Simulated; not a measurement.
# The valence band of IrO2 as photoemission sees it, part 3 of 4

What would valence photoemission of IrO2 look like, and what sets its shape?

What experiments report for this system:
- Band energy, d-band center of the valence band photoemission spectrum relative to the Fermi level: -2.78 eV (valence band photoemission, background-corrected; rutile Ir oxide reference; Centroid computed from the measured valence band spectrum; occupied states only, includes O 2p contribution, depends on background and integration range). “Sub-10-nm-sized Au@AuxIr1−x metal-core/alloy-shell nanoparticles as highly durable catalysts for acidic water splitting”, 2024, pmc:10914371.
- Spin–orbit splitting, Ir 4f core level splitting (4f5/2 - 4f7/2), approximate: 3 eV (XPS, monochromatic Al K-alpha; sintered polycrystalline pellet, fractured in vacuum; core-level 4f splitting from peak positions, not a valence band splitting). “Anomalies in the electronic structure of a 5d transition metal oxide, IrO2”, 2021, arxiv:2109.12330.

DFT, PBE, plane-wave PAW, default files, scalar-relativistic (the session's first sound run).

So far. Step 3 (With spin–orbit coupling): The starting moments have collapsed: the run ends non-magnetic. Step 4 (With a Hubbard U): No moment survives the cycle: this start ends non-magnetic.

## (5) With LDA

This step: DFT, LDA, plane-wave PAW, default files, scalar-relativistic.

The run is repeated with LDA on the same cell, to see how much the levels hang on the functional.

Input file input.yaml:

```yaml
crystal:
  lattice:
    - [4.5051, 0.0, 0.0]
    - [0.0, 4.5051, 0.0]
    - [0.0, 0.0, 3.1586]
  atoms:
    - { symbol: Ir, position: [0.5, 0.5, 0.5], spin: 0.6 }
    - { symbol: Ir, position: [0.0, 0.0, 0.0], spin: -0.6 }
    - { symbol: O, position: [0.8077, 0.1923, 0.5] }
    - { symbol: O, position: [0.6923, 0.6923, 0.0] }
    - { symbol: O, position: [0.1923, 0.8077, 0.5] }
    - { symbol: O, position: [0.3077, 0.3077, 0.0] }
magnetization:
  spin_polarized: true
kpoints:
  mp_grid: { grid: [6, 6, 8] }
  band_path:
    path:
      - [[0.0, 0.0, 0.0], [0.0, 0.5, 0.0], [0.5, 0.5, 0.0], [0.0, 0.0, 0.0], [0.0, 0.0, 0.5], [0.0, 0.5, 0.5], [0.5, 0.5, 0.5], [0.0, 0.0, 0.5]]
      - [[0.0, 0.5, 0.0], [0.0, 0.5, 0.5]]
      - [[0.5, 0.5, 0.0], [0.5, 0.5, 0.5]]
    npoints: 10
scf:
  occupations: { method: fermi_dirac, width: 0.02 }
  n_extra_bands: 16
hamiltonian:
  xc: lda
  pseudopotentials: { kind: paw }
output:
  forces: true
  stress: true
  dos:
    projected: true
    de: 0.05
    e_range: [-30, 12]
    nscf_kmesh: { grid: [10, 10, 14] }
  fatbands: true
```

Run with:

```sh
$ dft run input.yaml --threads 2 --pin off --max-ram 4096MiB --backend cpu --events-out ev --progress --plain --runs-dir out
```

Numbers of over 12 decimals in the logs are rounded to 6 here.

The program printed:

```text
[...]
Crystal: 6 atoms, lattice volume = 64.107 Å³
Basis set: ecut = 420 eV, 1243 PW (Γ)
Bands: 45, of which v1, the nominal top of the filled ones, is band 29 counted from 1 (28 counted from 0)
Symmetry: 8 space group operations
[...]
k-points: 65 of 288
[...]
Starting moments: Σ|m| = 1.2 μB on 2 of 6 sites
[...]
SCF iter  10: F=-25543.108484 eV  HF=-25543.108484 eV  |F-HF|=4.93e-8  |Δ(HF+E_count)|=   4.48e-8  Δρ=4.91e-6 (↑4.91e-6 ↓4.91e-6)  dr2=6.09e-8  dr2_m=1.69e-11  M=0.000 μB ∫|m|=0.000 μB  ethr=1.72e-10  ⟨swp⟩=7.4  Hψ=27545  notcnv=0
SCF 1 converged in 10 iterations: F = -25543.108484 eV  dr2 = 6.09e-8
[...]
SCF converged after 10 iterations
Magnetization: 0.0000 μB (29.0000 up, 29.0000 down)
Absolute magnetization: 0.0000 μB (∫|ρ↑−ρ↓|, with the PAW one-centre terms)
[...]
Per-site moments (μB) at R_I (Å): [(1.851995619691851e-6, 0.808669), (-1.856857726713084e-6, 0.808669), (7.252919788964924e-8, 0.808669), (-6.715850260169658e-8, 0.808669), (7.252919780216679e-8, 0.808669), (-6.715850259120484e-8, 0.808669)]
Free energy (F): -25543.108484 eV
[...]
Internal energy: -25543.104334 eV  (E = F + TS)
E sigma→0 (E₀):  -25543.106409 eV
Entropy (-TS):   -0.004149 eV (-0.692 meV/atom)
Fermi energy:    14.061434 eV
[...]
--- Forces (eV/Å), atoms counted from 1 ---
  atom   1  Ir     0.00000000     0.00000000     0.00000000
  atom   2  Ir    -0.00000000    -0.00000000     0.00000000
  atom   3  O      0.13268309    -0.13268309     0.00000000
  atom   4  O     -0.13268588    -0.13268588     0.00000000
  atom   5  O     -0.13268309     0.13268309     0.00000000
  atom   6  O      0.13268588     0.13268588     0.00000000
  max |Σ_I F_I| component: 8.33e-17 eV/Å
--- Stress (GPa, compression-positive) ---
      -10.881165      -0.000004       0.000000
       -0.000004     -10.881165       0.000000
        0.000000       0.000000     -12.520985
  P = ⅓ Tr σ = -11.4278 GPa (-114.278 kbar)
--- Band table (eV; the first three rows and the last of 130) ---
  k-point 0 ↑: bands = [... 25 lower, 11.6704, 11.7327, 11.7764, 11.8505, 14.8579, 15.3632, 18.1711, 18.1711, ... 12 higher]
  k-point 1 ↑: bands = [... 25 lower, 12.0111, 12.0182, 12.4762, 12.4763, 15.2019, 15.2177, 17.7702, 17.7702, ... 12 higher]
  k-point 2 ↑: bands = [... 25 lower, 12.2082, 12.4767, 13.3878, 13.3878, 14.7549, 15.9639, 17.0635, 17.0636, ... 12 higher]
  k-point 64 ↓: bands = [... 25 lower, 12.3318, 12.8643, 12.8643, 13.5916, 13.5916, 16.3072, 16.3072, 17.2961, ... 12 higher]
```

Run time: 61 s. Hardware: 2 threads of Arm Neoverse V2, shared host; peak memory 0.78 GiB; 2 min of CPU time.

Numbers from this step:

```yaml
free_energy: -25543.1085 eV
energy_at_zero_smearing: -25543.1064 eV
smearing_term_ts: 0.004149 eV
fermi_energy: 14.06 eV
pressure: -11.43 GPa
share_of_occupied_states_in_no_projected_shell: 0.0054 of the occupied states in the window
dos_at_the_fermi_level: 2.997 states/eV/cell
```

Electronic bands along the path, in eV, zero at the Fermi level; # counts the bands kept:

```tsv
point	up #15	up #16	up #17	up #18	down #15	down #16	down #17	down #18
Γ	-2.38	-2.33	-2.26	0.75	-2.38	-2.33	-2.26	0.75
halfway	-1.76	-1.67	-1.49	0.75	-1.76	-1.67	-1.49	0.75
X	-1.29	-1.29	-0.31	-0.31	-1.29	-1.29	-0.31	-0.31
halfway	-1.80	-1.80	-0.02	-0.02	-1.80	-1.80	-0.02	-0.02
M	-2.40	-2.40	0.20	0.20	-2.40	-2.40	0.20	0.20
halfway	-1.64	-1.27	-0.85	0.58	-1.64	-1.27	-0.85	0.58
Γ	-2.38	-2.33	-2.26	0.75	-2.38	-2.33	-2.26	0.75
halfway	-1.63	-0.72	-0.72	0.65	-1.63	-0.72	-0.72	0.65
Z	-0.70	-0.70	0.24	0.24	-0.70	-0.70	0.24	0.24
halfway	-1.48	-1.48	0.43	0.43	-1.48	-1.48	0.43	0.43
R	-1.75	-1.75	0.53	0.53	-1.75	-1.75	0.53	0.53
halfway	-1.75	-1.75	0.16	0.16	-1.75	-1.75	0.16	0.16
A	-1.24	-1.24	-0.52	-0.52	-1.24	-1.24	-0.52	-0.52
halfway	-1.76	-0.98	-0.41	0.69	-1.76	-0.98	-0.41	0.69
Z	-0.70	-0.70	0.24	0.24	-0.70	-0.70	0.24	0.24
jump to X	-1.29	-1.29	-0.31	-0.31	-1.29	-1.29	-0.31	-0.31
halfway	-1.04	-1.04	-0.07	-0.07	-1.04	-1.04	-0.07	-0.07
R	-1.75	-1.75	0.53	0.53	-1.75	-1.75	0.53	0.53
jump to M	-2.40	-2.40	0.20	0.20	-2.40	-2.40	0.20	0.20
halfway	-1.23	-1.23	-0.45	-0.45	-1.23	-1.23	-0.45	-0.45
A	-1.24	-1.24	-0.52	-0.52	-1.24	-1.24	-0.52	-0.52
```

Of the projections kept (Ir s, Ir d, O s, O p, not projected), the largest for each band there; the rest of the weight can lie on other orbitals:

```tsv
point	up #15	up #16	up #17	up #18	down #15	down #16	down #17	down #18
Γ	Ir d 0.99	O p 0.99	Ir d 0.78	Ir d 0.74	Ir d 0.99	O p 0.99	Ir d 0.78	Ir d 0.74
X	Ir d 0.72	Ir d 0.72	Ir d 0.61	Ir d 0.61	Ir d 0.72	Ir d 0.72	Ir d 0.61	Ir d 0.61
M	Ir d 1.00	Ir d 1.00	Ir d 0.52	Ir d 0.52	Ir d 1.00	Ir d 1.00	Ir d 0.52	Ir d 0.52
Γ	Ir d 0.99	O p 0.99	Ir d 0.78	Ir d 0.74	Ir d 0.99	O p 0.99	Ir d 0.78	Ir d 0.74
Z	Ir d 0.59	Ir d 0.59	Ir d 0.52	Ir d 0.52	Ir d 0.59	Ir d 0.59	Ir d 0.52	Ir d 0.52
R	Ir d 0.99	Ir d 0.99	Ir d 0.53	Ir d 0.53	Ir d 0.99	Ir d 0.99	Ir d 0.53	Ir d 0.53
```

Side by side:

```tsv
quantity	this run	base run	difference
DOS at the Fermi level (states/eV/cell)	2.9971	3.032	-0.0349
```

The starting moments have collapsed: the run ends non-magnetic.

## (6) Another Hubbard U: Ir 0.8 eV

This step: DFT, PBE+U, plane-wave PAW, default files, scalar-relativistic.

U isn't known exactly, so another value shows how far the peaks follow it.

input.yaml: that of step 5 with these lines changed.

```diff
@@ -26,4 +26,5 @@
 hamiltonian:
-  xc: lda
+  xc: pbe
   pseudopotentials: { kind: paw }
+  hubbard: [{ species: Ir, l: d, u_eff: 0.8 }]
 output:
```

The program printed:

```text
[...]
Crystal: 6 atoms, lattice volume = 64.107 Å³
Basis set: ecut = 420 eV, 1243 PW (Γ), exchange–correlation on 64×64×48 points (8 copies of the dense FFT grid, shifted against one another)
Bands: 45, of which v1, the nominal top of the filled ones, is band 29 counted from 1 (28 counted from 0)
Symmetry: 8 space group operations
[...]
k-points: 65 of 288
[...]
Starting moments: Σ|m| = 1.2 μB on 2 of 6 sites
[...]
SCF iter   1: F=—  HF=-26133.773401 eV  |F-HF|=—  |Δ(HF+E_count)|=         —  Δρ=5.02e-2 (↑5.02e-2 ↓5.02e-2)  dr2=2.09e0  dr2_m=2.01e-1  M=0.000 μB ∫|m|=0.405 μB  β_m=0.30  ethr=3.10e-3  ⟨swp⟩=6.0  Hψ=23564  notcnv=0  defer=64
[...]
SCF iter  18: F=-26133.998237 eV  HF=-26133.998237 eV  |F-HF|=4.00e-11  |Δ(HF+E_count)|=  2.36e-10  Δρ=2.60e-7 (↑2.37e-7 ↓2.60e-7)  dr2=5.31e-11  dr2_m=2.86e-11  M=-0.000 μB ∫|m|=0.000 μB  ethr=1.00e-12  ⟨swp⟩=1.0  Hψ=12768  notcnv=0
SCF 1 converged in 18 iterations: F = -26133.998237 eV  dr2 = 5.31e-11
[...]
Starting moments: Σ|m| = 6 μB on 2 of 6 sites
SCF iter   1: F=—  HF=-26131.576595 eV  |F-HF|=—  |Δ(HF+E_count)|=         —  Δρ=1.06e-1 (↑1.06e-1 ↓1.06e-1)  dr2=1.82e0  dr2_m=5.44e0  M=0.000 μB ∫|m|=1.751 μB  β_m=0.30  ethr=3.10e-3  ⟨swp⟩=6.1  Hψ=23619  notcnv=0  defer=59
[...]
SCF iter  17: F=-26133.998237 eV  HF=-26133.998237 eV  |F-HF|=1.35e-10  |Δ(HF+E_count)|=   7.80e-9  Δρ=5.71e-7 (↑5.42e-7 ↓5.71e-7)  dr2=5.69e-10  dr2_m=4.76e-11  M=0.000 μB ∫|m|=0.000 μB  ethr=1.13e-11  ⟨swp⟩=1.0  Hψ=13982  notcnv=0
SCF 2 converged in 17 iterations: F = -26133.998237 eV  dr2 = 5.69e-10
[...]
SCF converged after 18 iterations
Magnetization: -0.0000 μB (29.0000 up, 29.0000 down)
Absolute magnetization: 0.0000 μB (∫|ρ↑−ρ↓|, with the PAW one-centre terms)
[...]
Per-site moments (μB) at R_I (Å): [(-9.468766473906167e-7, 0.808669), (8.949038033192498e-7, 0.808669), (-1.5863958005361174e-6, 0.808669), (1.5590907376542618e-6, 0.808669), (-1.5863958004885944e-6, 0.808669), (1.5590907376429279e-6, 0.808669)]
Free energy (F): -26133.998237 eV
[...]
Internal energy: -26133.994185 eV  (E = F + TS)
E sigma→0 (E₀):  -26133.996211 eV
Entropy (-TS):   -0.004052 eV (-0.675 meV/atom)
Fermi energy:    14.279154 eV
[...]
--- Forces (eV/Å), atoms counted from 1 ---
  atom   1  Ir     0.00000000     0.00000000     0.00000000
  atom   2  Ir    -0.00000000    -0.00000000     0.00000000
  atom   3  O      0.05868928    -0.05868928     0.00000000
  atom   4  O     -0.05868955    -0.05868955     0.00000000
  atom   5  O     -0.05868928     0.05868928     0.00000000
  atom   6  O      0.05868955     0.05868955     0.00000000
  max |Σ_I F_I| component: 6.94e-18 eV/Å
--- Stress (GPa, compression-positive) ---
        4.892599       0.000001       0.000000
        0.000001       4.892599       0.000000
        0.000000       0.000000       5.747433
  P = ⅓ Tr σ = 5.1775 GPa (51.775 kbar)
--- Band table (eV; the first three rows and the last of 130) ---
  k-point 0 ↑: bands = [... 25 lower, 11.8096, 11.8712, 11.9795, 12.1073, 15.3101, 15.5748, 18.6507, 18.6507, ... 12 higher]
  k-point 1 ↑: bands = [... 25 lower, 12.1448, 12.1502, 12.6952, 12.6952, 15.4134, 15.6596, 18.2504, 18.2504, ... 12 higher]
  k-point 2 ↑: bands = [... 25 lower, 12.4258, 12.5556, 13.6105, 13.6105, 14.9661, 16.3918, 17.5417, 17.5417, ... 12 higher]
  k-point 64 ↓: bands = [... 25 lower, 12.3459, 13.1002, 13.1002, 13.7963, 13.7964, 16.7962, 16.7962, 17.7771, ... 12 higher]
Occupation matrices written to <dir>
```

It took 85 s on 2 threads; peak memory 1 GiB; 2.8 min of CPU time.

Numbers from this step:

```
free energy                                    : -26133.9982 eV
energy at zero smearing                        : -26133.9962 eV
smearing term TS                               : 0.004052 eV
Fermi energy                                   : 14.28 eV
pressure                                       : 5.178 GPa
share of occupied states in no projected shell : 0.0051 of the occupied states in the window
DOS at the Fermi level                         : 3.002 states/eV/cell
```

Electronic bands along the path, in eV, zero at the Fermi level; # counts the bands kept:

```tsv
point	up #15	up #16	up #17	up #18	down #15	down #16	down #17	down #18
Γ	-2.45	-2.34	-2.22	0.99	-2.45	-2.34	-2.22	0.99
halfway	-1.85	-1.70	-1.51	0.76	-1.85	-1.70	-1.51	0.76
X	-1.34	-1.34	-0.31	-0.31	-1.34	-1.34	-0.31	-0.31
halfway	-1.84	-1.84	-0.01	-0.01	-1.84	-1.84	-0.01	-0.01
M	-2.47	-2.47	0.21	0.21	-2.47	-2.47	0.21	0.21
halfway	-1.73	-1.31	-0.84	0.59	-1.73	-1.31	-0.84	0.59
Γ	-2.45	-2.34	-2.22	0.99	-2.45	-2.34	-2.22	0.99
halfway	-1.77	-0.71	-0.71	0.64	-1.77	-0.71	-0.71	0.64
Z	-0.70	-0.70	0.23	0.23	-0.70	-0.70	0.23	0.23
halfway	-1.49	-1.49	0.42	0.42	-1.49	-1.49	0.42	0.42
R	-1.96	-1.96	0.53	0.53	-1.96	-1.96	0.53	0.53
halfway	-1.95	-1.95	0.16	0.16	-1.95	-1.95	0.16	0.16
A	-1.22	-1.22	-0.53	-0.53	-1.22	-1.22	-0.53	-0.53
halfway	-1.97	-0.97	-0.40	0.67	-1.97	-0.97	-0.40	0.67
Z	-0.70	-0.70	0.23	0.23	-0.70	-0.70	0.23	0.23
jump to X	-1.34	-1.34	-0.31	-0.31	-1.34	-1.34	-0.31	-0.31
halfway	-1.12	-1.12	-0.07	-0.07	-1.12	-1.12	-0.07	-0.07
R	-1.96	-1.96	0.53	0.53	-1.96	-1.96	0.53	0.53
jump to M	-2.47	-2.47	0.21	0.21	-2.47	-2.47	0.21	0.21
halfway	-1.24	-1.24	-0.44	-0.44	-1.24	-1.24	-0.44	-0.44
A	-1.22	-1.22	-0.53	-0.53	-1.22	-1.22	-0.53	-0.53
```

Of the projections kept (Ir s, Ir d, O s, O p, not projected), the largest for each band there; the rest of the weight can lie on other orbitals:

```tsv
point	up #15	up #16	up #17	up #18	down #15	down #16	down #17	down #18
Γ	Ir d 1.00	Ir d 0.76	O p 1.00	Ir d 0.75	Ir d 1.00	Ir d 0.76	O p 1.00	Ir d 0.75
X	Ir d 0.69	Ir d 0.69	Ir d 0.59	Ir d 0.59	Ir d 0.69	Ir d 0.69	Ir d 0.59	Ir d 0.59
M	Ir d 1.00	Ir d 1.00	Ir d 0.50	Ir d 0.50	Ir d 1.00	Ir d 1.00	Ir d 0.50	Ir d 0.50
Γ	Ir d 1.00	Ir d 0.76	O p 1.00	Ir d 0.75	Ir d 1.00	Ir d 0.76	O p 1.00	Ir d 0.75
Z	Ir d 0.57	Ir d 0.57	Ir d 0.50	Ir d 0.50	Ir d 0.57	Ir d 0.57	Ir d 0.50	Ir d 0.50
R	Ir d 0.98	Ir d 0.98	Ir d 0.51	Ir d 0.51	Ir d 0.98	Ir d 0.98	Ir d 0.51	Ir d 0.51
```

Side by side:

```tsv
quantity	this run	base run	difference
DOS at the Fermi level (states/eV/cell)	3.002	3.032	-0.0300
```

Of the bands kept, 4 cross the Fermi level on this path, both spins counted.

(Part 3 of 4 ends here.)

[Logs are printed without paths, hosts, clocks, repeated set-up lines and the standing remarks that a program may print on its own settings, such as how far it seeks lower states.]

[Hosts, paths, dates, database ids (printed as entryN), source tags and the programs' standing remarks are cut or masked in the printed files.]

[Maps of the electrostatic potential energy from the program leave out the sawtooth potential of an applied field or a dipole correction, so their vacuum need not be flat; work functions include it.]

[Peak lists hold at most the 14 tallest peaks of each spectrum; further lines can be left out.]
